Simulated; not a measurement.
# B_Al (0) in a 72-atom cell of AlN (P6_3mc)

Aim: the structure, spin and electronic states of B_Al in AlN (P6_3mc) with charge 0. The model is a cell of 72 host atoms with 1 Al taken out and 1 B put in.

Calculated with an electronic-structure code; plane-wave PAW DFT, r2SCAN; relaxation and single points of a defect supercell.

### 1. Set-up

The cell holds 72 atoms: 35 Al, 36 N and 1 B. Cell: a = 9.320 Å, b = 9.320 Å, c = 9.956 Å, α = 90.0°, β = 90.0°, γ = 120.0°. It derives from AlN (space group P6_3mc). Nearest the centre at fractional (0.444, 0.556, 0.500): B34 at 0.00 Å, N11 at 1.89 Å, N43 at 1.89 Å, N35 at 1.89 Å, N40 at 1.90 Å, Al9 at 3.07 Å, Al13 at 3.07 Å, Al41 at 3.07 Å.

Coordinates:

```xyz
72
Lattice="9.3196 0.0000 0.0000 -4.6598 8.0710 0.0000 0.0000 0.0000 9.9565" Properties=species:S:1:pos:R:3 pbc="T T T"
Al    1.5533    0.8968    2.4852
Al    0.0000    1.7936    4.9743
N     1.5533    0.8968    4.3848
N     0.0000    1.7936    1.8957
Al    1.5533    0.8968    7.4634
Al    0.0000    1.7936    9.9525
N     1.5533    0.8968    9.3631
N     0.0000    1.7936    6.8739
Al    0.0000    3.5871    2.4852
Al   -1.5533    4.4839    4.9743
N     0.0000    3.5871    4.3848
N    -1.5533    4.4839    1.8957
Al    0.0000    3.5871    7.4634
Al   -1.5533    4.4839    9.9525
N     0.0000    3.5871    9.3631
N    -1.5533    4.4839    6.8739
Al   -1.5533    6.2774    2.4852
Al   -3.1065    7.1742    4.9743
N    -1.5533    6.2774    4.3848
N    -3.1065    7.1742    1.8957
Al   -1.5533    6.2774    7.4634
Al   -3.1065    7.1742    9.9525
N    -1.5533    6.2774    9.3631
N    -3.1065    7.1742    6.8739
Al    4.6598    0.8968    2.4852
Al    3.1065    1.7936    4.9743
N     4.6598    0.8968    4.3848
N     3.1065    1.7936    1.8957
Al    4.6598    0.8968    7.4634
Al    3.1065    1.7936    9.9525
N     4.6598    0.8968    9.3631
N     3.1065    1.7936    6.8739
Al    3.1065    3.5871    2.4852
B     1.5533    4.4839    4.9743
N     3.1065    3.5871    4.3848
N     1.5533    4.4839    1.8957
Al    3.1065    3.5871    7.4634
Al    1.5533    4.4839    9.9525
N     3.1065    3.5871    9.3631
N     1.5533    4.4839    6.8739
Al    1.5533    6.2774    2.4852
Al    0.0000    7.1742    4.9743
N     1.5533    6.2774    4.3848
N     0.0000    7.1742    1.8957
Al    1.5533    6.2774    7.4634
Al    0.0000    7.1742    9.9525
N     1.5533    6.2774    9.3631
N     0.0000    7.1742    6.8739
Al    7.7663    0.8968    2.4852
Al    6.2130    1.7936    4.9743
N     7.7663    0.8968    4.3848
N     6.2130    1.7936    1.8957
Al    7.7663    0.8968    7.4634
Al    6.2130    1.7936    9.9525
N     7.7663    0.8968    9.3631
N     6.2130    1.7936    6.8739
Al    6.2130    3.5871    2.4852
Al    4.6598    4.4839    4.9743
N     6.2130    3.5871    4.3848
N     4.6598    4.4839    1.8957
Al    6.2130    3.5871    7.4634
Al    4.6598    4.4839    9.9525
N     6.2130    3.5871    9.3631
N     4.6598    4.4839    6.8739
Al    4.6598    6.2774    2.4852
Al    3.1065    7.1742    4.9743
N     4.6598    6.2774    4.3848
N     3.1065    7.1742    1.8957
Al    4.6598    6.2774    7.4634
Al    3.1065    7.1742    9.9525
N     4.6598    6.2774    9.3631
N     3.1065    7.1742    6.8739
```

Screening for the image-charge correction: ε∞ = (4.49, 4.49, 4.72), ε0 = (8.15, 8.15, 9.65), computed on the host (DFPT, PBEsol, on the r2SCAN cell), and a cell off the functional's own equilibrium shifts the ionic part.

The cell's shortest repeat is 9.3 Å.

### 2. Relaxation, r2SCAN

Random displacements of about 0.05 Å break the site symmetry at the start, so that the relaxation can reach a distorted minimum if there is one. Forces are taken at one point at (¼, ¼, ¼).

File q0.relax/input.yaml:

```yaml
crystal:
  lattice:
    - [9.31956554, 9.0e-08, 0.0]
    - [-4.65978284, 8.07098046, 0.0]
    - [0.0, 0.0, 9.95647772]
  atoms:
    - { symbol: Al, position: [0.22222222, 0.11111111, 0.24960167] }
    - { symbol: Al, position: [0.11111111, 0.22222222, 0.49960167] }
    - { symbol: "N", position: [0.22222222, 0.11111111, 0.44039833] }
    - { symbol: "N", position: [0.11111111, 0.22222222, 0.19039833] }
    - { symbol: Al, position: [0.22222222, 0.11111111, 0.74960167] }
    - { symbol: Al, position: [0.11111111, 0.22222222, 0.99960167] }
    - { symbol: "N", position: [0.22222222, 0.11111111, 0.94039833] }
    - { symbol: "N", position: [0.11111111, 0.22222222, 0.69039833] }
    - { symbol: Al, position: [0.22222222, 0.44444444, 0.24960167] }
    - { symbol: Al, position: [0.11111111, 0.55555556, 0.49960167] }
    - { symbol: "N", position: [0.22222222, 0.44444444, 0.44039833] }
    - { symbol: "N", position: [0.11111111, 0.55555556, 0.19039833] }
    - { symbol: Al, position: [0.22222222, 0.44444444, 0.74960167] }
    - { symbol: Al, position: [0.11111111, 0.55555556, 0.99960167] }
    - { symbol: "N", position: [0.22222222, 0.44444444, 0.94039833] }
    - { symbol: "N", position: [0.11111111, 0.55555556, 0.69039833] }
    - { symbol: Al, position: [0.22222222, 0.77777778, 0.24960167] }
    - { symbol: Al, position: [0.11111111, 0.88888889, 0.49960167] }
    - { symbol: "N", position: [0.22222222, 0.77777778, 0.44039833] }
    - { symbol: "N", position: [0.11111111, 0.88888889, 0.19039833] }
    - { symbol: Al, position: [0.22222222, 0.77777778, 0.74960167] }
    - { symbol: Al, position: [0.11111111, 0.88888889, 0.99960167] }
    - { symbol: "N", position: [0.22222222, 0.77777778, 0.94039833] }
    - { symbol: "N", position: [0.11111111, 0.88888889, 0.69039833] }
    - { symbol: Al, position: [0.55555556, 0.11111111, 0.24960167] }
    - { symbol: Al, position: [0.44444444, 0.22222222, 0.49960167] }
    - { symbol: "N", position: [0.55555556, 0.11111111, 0.44039833] }
    - { symbol: "N", position: [0.44444444, 0.22222222, 0.19039833] }
    - { symbol: Al, position: [0.55555556, 0.11111111, 0.74960167] }
    - { symbol: Al, position: [0.44444444, 0.22222222, 0.99960167] }
    - { symbol: "N", position: [0.55555556, 0.11111111, 0.94039833] }
    - { symbol: "N", position: [0.44444444, 0.22222222, 0.69039833] }
    - { symbol: Al, position: [0.55555556, 0.44444444, 0.24960167] }
    - { symbol: B, position: [0.44444444, 0.55555556, 0.49960167] }
    - { symbol: "N", position: [0.55555556, 0.44444444, 0.44039833] }
    - { symbol: "N", position: [0.44444444, 0.55555556, 0.19039833] }
    - { symbol: Al, position: [0.55555556, 0.44444444, 0.74960167] }
    - { symbol: Al, position: [0.44444444, 0.55555556, 0.99960167] }
    - { symbol: "N", position: [0.55555556, 0.44444444, 0.94039833] }
    - { symbol: "N", position: [0.44444444, 0.55555556, 0.69039833] }
    - { symbol: Al, position: [0.55555556, 0.77777778, 0.24960167] }
    - { symbol: Al, position: [0.44444444, 0.88888889, 0.49960167] }
    - { symbol: "N", position: [0.55555556, 0.77777778, 0.44039833] }
    - { symbol: "N", position: [0.44444444, 0.88888889, 0.19039833] }
    - { symbol: Al, position: [0.55555556, 0.77777778, 0.74960167] }
    - { symbol: Al, position: [0.44444444, 0.88888889, 0.99960167] }
    - { symbol: "N", position: [0.55555556, 0.77777778, 0.94039833] }
    - { symbol: "N", position: [0.44444444, 0.88888889, 0.69039833] }
    - { symbol: Al, position: [0.88888889, 0.11111111, 0.24960167] }
    - { symbol: Al, position: [0.77777778, 0.22222222, 0.49960167] }
    - { symbol: "N", position: [0.88888889, 0.11111111, 0.44039833] }
    - { symbol: "N", position: [0.77777778, 0.22222222, 0.19039833] }
    - { symbol: Al, position: [0.88888889, 0.11111111, 0.74960167] }
    - { symbol: Al, position: [0.77777778, 0.22222222, 0.99960167] }
    - { symbol: "N", position: [0.88888889, 0.11111111, 0.94039833] }
    - { symbol: "N", position: [0.77777778, 0.22222222, 0.69039833] }
    - { symbol: Al, position: [0.88888889, 0.44444444, 0.24960167] }
    - { symbol: Al, position: [0.77777778, 0.55555556, 0.49960167] }
    - { symbol: "N", position: [0.88888889, 0.44444444, 0.44039833] }
    - { symbol: "N", position: [0.77777778, 0.55555556, 0.19039833] }
    - { symbol: Al, position: [0.88888889, 0.44444444, 0.74960167] }
    - { symbol: Al, position: [0.77777778, 0.55555556, 0.99960167] }
    - { symbol: "N", position: [0.88888889, 0.44444444, 0.94039833] }
    - { symbol: "N", position: [0.77777778, 0.55555556, 0.69039833] }
    - { symbol: Al, position: [0.88888889, 0.77777778, 0.24960167] }
    - { symbol: Al, position: [0.77777778, 0.88888889, 0.49960167] }
    - { symbol: "N", position: [0.88888889, 0.77777778, 0.44039833] }
    - { symbol: "N", position: [0.77777778, 0.88888889, 0.19039833] }
    - { symbol: Al, position: [0.88888889, 0.77777778, 0.74960167] }
    - { symbol: Al, position: [0.77777778, 0.88888889, 0.99960167] }
    - { symbol: "N", position: [0.88888889, 0.77777778, 0.94039833] }
    - { symbol: "N", position: [0.77777778, 0.88888889, 0.69039833] }
  host:
    repeats: [3, 3, 2]
    atoms:
      - { symbol: Al, position: [0.66666667, 0.33333333, 0.49920333] }
      - { symbol: Al, position: [0.33333333, 0.66666667, 0.99920333] }
      - { symbol: "N", position: [0.66666667, 0.33333333, 0.88079667] }
      - { symbol: "N", position: [0.33333333, 0.66666667, 0.38079667] }
basis:
  ecutwfc: 500
  xc_grid: 2
hamiltonian:
  xc: r2scan
  pseudopotentials: { kind: paw, paw: { folder: soft_1 } }
kpoints:
  mp_grid: { grid: [1, 1, 1], shift: [0.25, 0.25, 0.25] }
scf:
  occupations: { method: fixed }
  max_iter: 100
output:
  forces: true
  charged_corrections:
    epsilon: [4.49, 4.49, 4.72]
    static_epsilon: [8.15, 8.15, 9.65]
    defect_position: [0.444444, 0.555556, 0.499602]
relax:
  f_tol: 0.02
  max_steps: 80
  random_displacement: { amplitude: 0.05, seed: 2511 }
checkpoint:
  write: "../q0.relax.run"
  compress: false
  write_wavefunctions: true
  write_every: 100000
```

Run with:

```console
> dft run input.yaml --threads 4 --pin off --max-ram 7536MiB --backend cpu --events-out ev --progress --plain --runs-dir out
```

Numbers of over 12 decimals in the logs are rounded to 6 here.

Output:

```text
[... repeated set-up lines and file paths are left out, and long positions are rounded to six places ...]
Engine: dft, aarch64-unknown-linux-gnu
Pseudopotentials: kind: paw
Pseudopotential: Al, paw, valence charge 3, recommended cutoff 500 eV (meta_gga), soft_1/Al.paw
Pseudopotential: N, paw, valence charge 5, recommended cutoff 500 eV (meta_gga), soft_1/N.paw
Pseudopotential: B, paw, valence charge 3, recommended cutoff 500 eV (meta_gga), soft_1/B.paw
Functional definition: r2SCAN
  parameter k0 = 0.174
  parameter k1 = 0.065
  parameter a1 = 4.9479
  exchange = r2scan_x(k0 = k0, k1 = k1, a1 = a1)
  correlation = r2scan_c
Crystal: 72 atoms, lattice volume = 748.907 Å³
Basis set: ecut = 500 eV, 18913 PW (Γ), exchange–correlation on 144×144×150 points (8 copies of the dense FFT grid, shifted against one another)
Bands: 216, of which v1, the nominal top of the filled ones, is band 144 counted from 1 (143 counted from 0)
Symmetry: 1 space group operations
k-points: 1
Non-local potential: Al, projectors of the file, l = 0: 2, l = 1: 2, l = 2: 1
Non-local potential: N, projectors of the file, l = 0: 2, l = 1: 2, l = 2: 1
Non-local potential: B, projectors of the file, l = 0: 2, l = 1: 2, l = 2: 1
PAW form: soft (Blöchl's): semilocal exchange-correlation on the pseudo side does not see the compensation charge
PAW frozen core: Al, regenerated for the run's functional (the file was generated under x = pbe(κ = 0.804, μ = 0.219515), c = pbe(β = 0.066725))
PAW frozen core: N, regenerated for the run's functional (the file was generated under x = pbe(κ = 0.804, μ = 0.219515), c = pbe(β = 0.066725))
PAW frozen core: B, regenerated for the run's functional (the file was generated under x = pbe(κ = 0.804, μ = 0.219515), c = pbe(β = 0.066725))
PAW one-centre angular grid: Al, 302 points (default); XC on 160 Gauss nodes
PAW one-centre angular grid: N, 302 points (default); XC on 160 Gauss nodes
PAW one-centre angular grid: B, 302 points (default); XC on 223 of its mesh's 2233 points in the sphere
Initial density: superposition of atomic densities (chi_scale 0.1, normalization cell, long waves kept (reshape's long-wave potential 0.07 eV rms))
Initial wavefunctions: pseudopotential atomic-orbital guess
Functional: x = r2scan, c = r2scan; τ floored in thin density (d = 2e-4 eV/Å³)
SCF iter   1: F=—  HF=-33073.371800 eV  |F-HF|=—  |Δ(HF+E_count)|=         —  Δρ=1.34e-1  dr2=1.67e2  dr2_τ=1.92e1  ethr=3.10e-3  ⟨swp⟩=5.0  Hψ=685  notcnv=0  defer=66
preconditioner: auto → Resta (q_TF=auto, 2.327 Å⁻¹)  ε∞=3.3  [insulator: Δε(μ)=6.268 eV  Ē_g=15.215 eV  n_scr=156 (ndim 8)  ℏωp=23.0 eV  f_vac=0.000  ε∞_Penn≈3.3]
SCF iter   2: F=—  HF=-33032.588560 eV  |F-HF|=—  |Δ(HF+E_count)|=    4.08e1  Δρ=4.72e-2  dr2=1.11e1  dr2_τ=3.78e0  ethr=3.10e-3  ⟨swp⟩=4.0  Hψ=479  notcnv=0  defer=64
SCF iter   3: F=—  HF=-33036.431142 eV  |F-HF|=—  |Δ(HF+E_count)|=    3.84e0  Δρ=2.42e-2  dr2=2.84e0  dr2_τ=1.52e-1  ethr=3.10e-3  ⟨swp⟩=3.0  Hψ=307  notcnv=0  defer=69
SCF iter   4: F=—  HF=-33036.738749 eV  |F-HF|=—  |Δ(HF+E_count)|=   3.08e-1  Δρ=2.84e-3  dr2=4.96e-2  dr2_τ=7.90e-3  ethr=9.87e-4  ⟨swp⟩=3.0  Hψ=299  notcnv=0  defer=68
SCF iter   5: F=—  HF=-33036.732767 eV  |F-HF|=—  |Δ(HF+E_count)|=   5.98e-3  Δρ=9.99e-4  dr2=6.50e-3  dr2_τ=1.15e-3  ethr=1.72e-5  ⟨swp⟩=3.0  Hψ=298  notcnv=0  defer=70
SCF iter   6: F=—  HF=-33036.731854 eV  |F-HF|=—  |Δ(HF+E_count)|=   9.13e-4  Δρ=2.27e-4  dr2=4.41e-4  dr2_τ=3.46e-5  ethr=2.26e-6  ⟨swp⟩=2.0  Hψ=326  notcnv=0  defer=70
SCF iter   7: F=—  HF=-33036.731906 eV  |F-HF|=—  |Δ(HF+E_count)|=   5.24e-5  Δρ=6.31e-5  dr2=2.85e-5  dr2_τ=2.72e-6  ethr=1.53e-7  ⟨swp⟩=2.0  Hψ=263  notcnv=0  defer=70
SCF iter   8: F=-33036.731904 eV  HF=-33036.731909 eV  |F-HF|=5.01e-6  |Δ(HF+E_count)|=   2.83e-6  Δρ=3.09e-5  dr2=6.83e-6  dr2_τ=1.12e-6  ethr=3.47e-9  ⟨swp⟩=4.0  Hψ=578  notcnv=0
SCF 1 converged in 8 iterations: F = -33036.731904 eV  dr2 = 6.83e-6
  greatest PAW one-centre occupation: 0.802 electrons in one spin orbital (limit 2), on the N atom at site 26 (counted from 0), in its partial waves of l = 0
relax step   1: F+E_penalty+E_count = -33036.73190370 eV  Δ(F+E_penalty+E_count) = +0.000e0 eV  max|allowed force component| = 3.371e0 eV/Å  Δτ_max = 0.0000 Å  (8 SCF iters, dr2 threshold 1.00e-5 eV, accepted)
[... the SCF cycles and remarks between the steps are left out from here to the last step ...]
relax step   2: F+E_penalty+E_count = -33039.17842448 eV  Δ(F+E_penalty+E_count) = -2.447e0 eV  max|allowed force component| = 1.807e0 eV/Å  Δτ_max = 0.1544 Å  (6 SCF iters, dr2 threshold 1.00e-4 eV, accepted)
relax step   3: F+E_penalty+E_count = -33039.97000928 eV  Δ(F+E_penalty+E_count) = -7.916e-1 eV  max|allowed force component| = 8.937e-1 eV/Å  Δτ_max = 0.1449 Å  (6 SCF iters, dr2 threshold 1.00e-4 eV, accepted)
relax step   4: F+E_penalty+E_count = -33040.00768081 eV  Δ(F+E_penalty+E_count) = -3.767e-2 eV  max|allowed force component| = 2.955e-1 eV/Å  Δτ_max = 0.0518 Å  (4 SCF iters, dr2 threshold 1.00e-4 eV, accepted)
relax step   5: F+E_penalty+E_count = -33040.01649450 eV  Δ(F+E_penalty+E_count) = -8.814e-3 eV  max|allowed force component| = 2.746e-2 eV/Å  Δτ_max = 0.0112 Å  (4 SCF iters, dr2 threshold 9.55e-6 eV, accepted)
SCF iter   1: F=—  HF=-33040.017287 eV  |F-HF|=—  |Δ(HF+E_count)|=         —  Δρ=1.13e-4  dr2=1.54e-4  dr2_τ=3.96e-4  ethr=7.94e-7  ⟨swp⟩=4.0  Hψ=420  notcnv=0  defer=70
SCF iter   2: F=—  HF=-33040.017263 eV  |F-HF|=—  |Δ(HF+E_count)|=   2.45e-5  Δρ=6.09e-5  dr2=3.48e-5  dr2_τ=7.59e-7  ethr=5.35e-8  ⟨swp⟩=3.0  Hψ=332  notcnv=0  defer=66
SCF iter   3: F=—  HF=-33040.016741 eV  |F-HF|=—  |Δ(HF+E_count)|=   5.21e-4  Δρ=1.83e-5  dr2=2.11e-6  dr2_τ=4.87e-7  ethr=1.21e-8  ⟨swp⟩=2.0  Hψ=258  notcnv=0  defer=66
SCF iter   4: F=—  HF=-33040.016741 eV  |F-HF|=—  |Δ(HF+E_count)|=   1.43e-7  Δρ=5.74e-6  dr2=2.02e-7  dr2_τ=1.80e-8  ethr=7.31e-10  ⟨swp⟩=2.0  Hψ=294  notcnv=0  defer=66
SCF iter   5: F=-33040.016741 eV  HF=-33040.016741 eV  |F-HF|=1.49e-9  |Δ(HF+E_count)|=   6.19e-8  Δρ=1.36e-6  dr2=1.44e-8  dr2_τ=1.67e-9  ethr=3.47e-11  ⟨swp⟩=3.0  Hψ=508  notcnv=0
SCF 6 converged in 5 iterations: F = -33040.016741 eV  dr2 = 1.44e-8
relax step   6: F+E_penalty+E_count = -33040.01674134 eV  Δ(F+E_penalty+E_count) = -2.468e-4 eV  max|allowed force component| = 1.090e-2 eV/Å  Δτ_max = 0.0018 Å  (5 SCF iters, accepted)
NSCF: frozen V_eff on 1 k-points
the band table was solved once a step of the walk had ended and its energy, with any forces and stress, was formed, with the checks that follow a solve (1212 applications of the Hamiltonian). They found nothing against the state; [...]
iter 1 solved again at ethr=5.02e-12 eV; its pass at ethr=3.10e-3 eV (dr2=1.45e-8 eV) is discarded
SCF iter   1: F=—  HF=-33040.016741 eV  |F-HF|=—  |Δ(HF+E_count)|=         —  Δρ=1.36e-6  dr2=1.44e-8  dr2_τ=1.67e-9  ethr=5.02e-12  ⟨swp⟩=1.0  Hψ=602  notcnv=0
SCF iter   2: F=-33040.016741 eV  HF=-33040.016741 eV  |F-HF|=1.17e-9  |Δ(HF+E_count)|=  6.40e-10  Δρ=7.28e-7  dr2=4.22e-9  dr2_τ=2.15e-10  ethr=5.00e-12  ⟨swp⟩=3.0  Hψ=472  notcnv=0
SCF 7 converged in 2 iterations: F = -33040.016741 eV  dr2 = 4.22e-9
NSCF: frozen V_eff on 1 k-points
the band table was solved once a step of the walk had ended and its energy, with any forces and stress, was formed, with the checks that follow a solve (775 applications of the Hamiltonian). They found nothing against the state; [...]
SCF converged after 2 iterations
Free energy (F): -33040.016741 eV
Harris-Foulkes:  -33040.016741 eV  (|F-HF|=1.17e-9)
Internal energy: -33040.016741 eV  (E = F + TS)
E sigma→0 (E₀):  -33040.016741 eV
Fermi energy:    6.634579 eV
--- Per-component energies (eV) ---
  E_band       = 385.971858
  E_kinetic    = 5678.717507
  E_local      = -7638.082407  (includes V_loc(G=0)·N_el)
  E_nonlocal   = 1564.887952
  E_hartree    = 2839.235319
  E_xc         = -3455.626180
  E_vxc        = -4243.837341  (∫ρ·V_xc dr)
  E_paw        = -21380.405679  (= ΣΔE_a)
  E_vpaw       = -881.107009  (= ΣTr[D̂ρ^β])
  E_aug_tail   = 0.000440  (compensation charges beyond the density's cutoff)
  E_vtau       = 226.922145  (kinetic-family band-sum trace: ∫τ·v_τ [+ j·A + Jᵃ·Aᵃ] dr)
  E_ewald      = -10645.557134
  E_core_change = -3.186559  (= ΣΔE_core)
  E_smearing   = -0.000000  (= −TS)
  E_closure    = 0.000000  (closes the sum)
  Σ components = -33040.016741   (vs F -33040.016741, Δ=0.00e0)
--- Forces (eV/Å), atoms counted from 1 ---
  atom   1  Al    -0.00137315     0.00062359     0.00150171
  atom   2  Al    -0.00025029    -0.00062737    -0.00036884
  [... 6 atoms left out ...]
  atom   9  Al    -0.00111233     0.00049480     0.00012742
  [... 1 atom left out ...]
  atom  11  N     -0.00340070     0.00001533    -0.00338368
  [... 1 atom left out ...]
  atom  13  Al     0.00032901     0.00158462     0.00296199
  [... 20 atoms left out ...]
  atom  34  B      0.00580944    -0.00593275    -0.00129351
  atom  35  N     -0.01091935     0.00567635     0.00228184
  [... 1 atom left out ...]
  atom  37  Al     0.00213018     0.00003370     0.00305765
  [... 2 atoms left out ...]
  atom  40  N      0.00048331     0.00003381     0.00365562
  atom  41  Al    -0.00010651     0.00288081     0.00229992
  [... 1 atom left out ...]
  atom  43  N     -0.00139250     0.00640408    -0.00145160
  [... 1 atom left out ...]
  atom  45  Al    -0.00056550     0.00015869     0.00105077
  [... 27 atoms left out ...]
  max |Σ_I F_I| component: 3.74e-3 eV/Å
--- Band table (eV) ---
  k-point 0: bands = ["-8.9011", "-8.6079", "-8.4745", "-8.3856", [... 208 left out ...] "17.6918", "17.7255", "17.8114", "17.9896"]
--- Relaxed structure (6 steps of the walk, 6 accepted, 0 SCFs on fresh bases) ---
  F+E_penalty+E_count = -33040.01674134 eV   max|allowed force component| = 1.090e-2 eV/Å
  atoms:
    - { symbol: Al, position: [0.222243, 0.110974, 0.249275] }
    - { symbol: Al, position: [0.116101, 0.225229, 0.499595] }
    [... 6 atoms left out ...]
    - { symbol: Al, position: [0.227651, 0.446815, 0.253267] }
    [... 1 atom left out ...]
    - { symbol: N, position: [0.246116, 0.456553, 0.446827] }
    [... 1 atom left out ...]
    - { symbol: Al, position: [0.224367, 0.445158, 0.742993] }
    [... 20 atoms left out ...]
    - { symbol: B, position: [0.444482, 0.555114, 0.503405] }
    - { symbol: N, position: [0.543396, 0.456124, 0.446897] }
    [... 1 atom left out ...]
    - { symbol: Al, position: [0.554368, 0.445144, 0.742993] }
    [... 2 atoms left out ...]
    - { symbol: N, position: [0.444553, 0.554982, 0.669071] }
    - { symbol: Al, position: [0.552687, 0.771842, 0.253237] }
    [... 1 atom left out ...]
    - { symbol: N, position: [0.542960, 0.753350, 0.446817] }
    [... 1 atom left out ...]
    - { symbol: Al, position: [0.554368, 0.775157, 0.743011] }
    [... 27 atoms left out ...]
```

The job ended after 86 s (4 threads of Arm Neoverse V1, shared host; peak memory 1.6 GiB).

Relaxation path:

| step | energy less that of the first step (eV) | largest force component (eV/Å) |
| --- | --- | --- |
| 1 | 0.0000 | 3.3708 |
| 2 | -2.4465 | 1.8066 |
| 3 | -3.2381 | 0.8937 |
| 4 | -3.2758 | 0.2955 |
| 5 | -3.2846 | 0.0275 |
| 6 | -3.2848 | 0.0109 |

The atoms that moved most (Å, from the sites as typed, ahead of the random displacement, the mean shift of all atoms taken out):

```csv
atom,dx,dy,dz,length
N40,0.003,-0.002,-0.208,0.208
N35,-0.169,0.097,0.069,0.207
N43,-0.004,-0.194,0.068,0.206
N11,0.165,0.101,0.069,0.205
Al13,0.016,0.009,-0.061,0.064
Al37,-0.015,0.009,-0.061,0.064
Al45,0.000,-0.018,-0.061,0.064
Al9,0.039,0.022,0.041,0.061
```

The largest force component ends at 0.0109 eV/Å, within the tolerance of 0.02 eV/Å. The energy fell by 3.28 eV, counted from the randomly displaced start.

Neighbours of B34 at the end:

```
atom  distance (Å)
 N40         1.649
 N35         1.693
 N43         1.696
 N11         1.697
Al37         2.973
Al45         2.974
Al13         2.974
Al33         3.042
Al41         3.044
 Al9         3.044
Al58         3.066
Al26         3.067
Al66         3.067
 Al2         3.068
Al42         3.069
Al10         3.070
```

[end of part 1 of 2]

[Logs are printed without paths, hosts, clocks, repeated set-up lines and the standing remarks that a program may print on its own settings, such as how far it seeks lower states.]

[Hosts, paths, dates, database ids (printed as entryN), source tags and the programs' standing remarks are cut or masked in the printed files.]

[A defect's name tells the site on which it was built; relaxed atoms can leave that site.]

[For some hosts the program warned that the k-mesh of the response run may be too coarse for force constants and the static dielectric constant; such warnings are not shown here.]
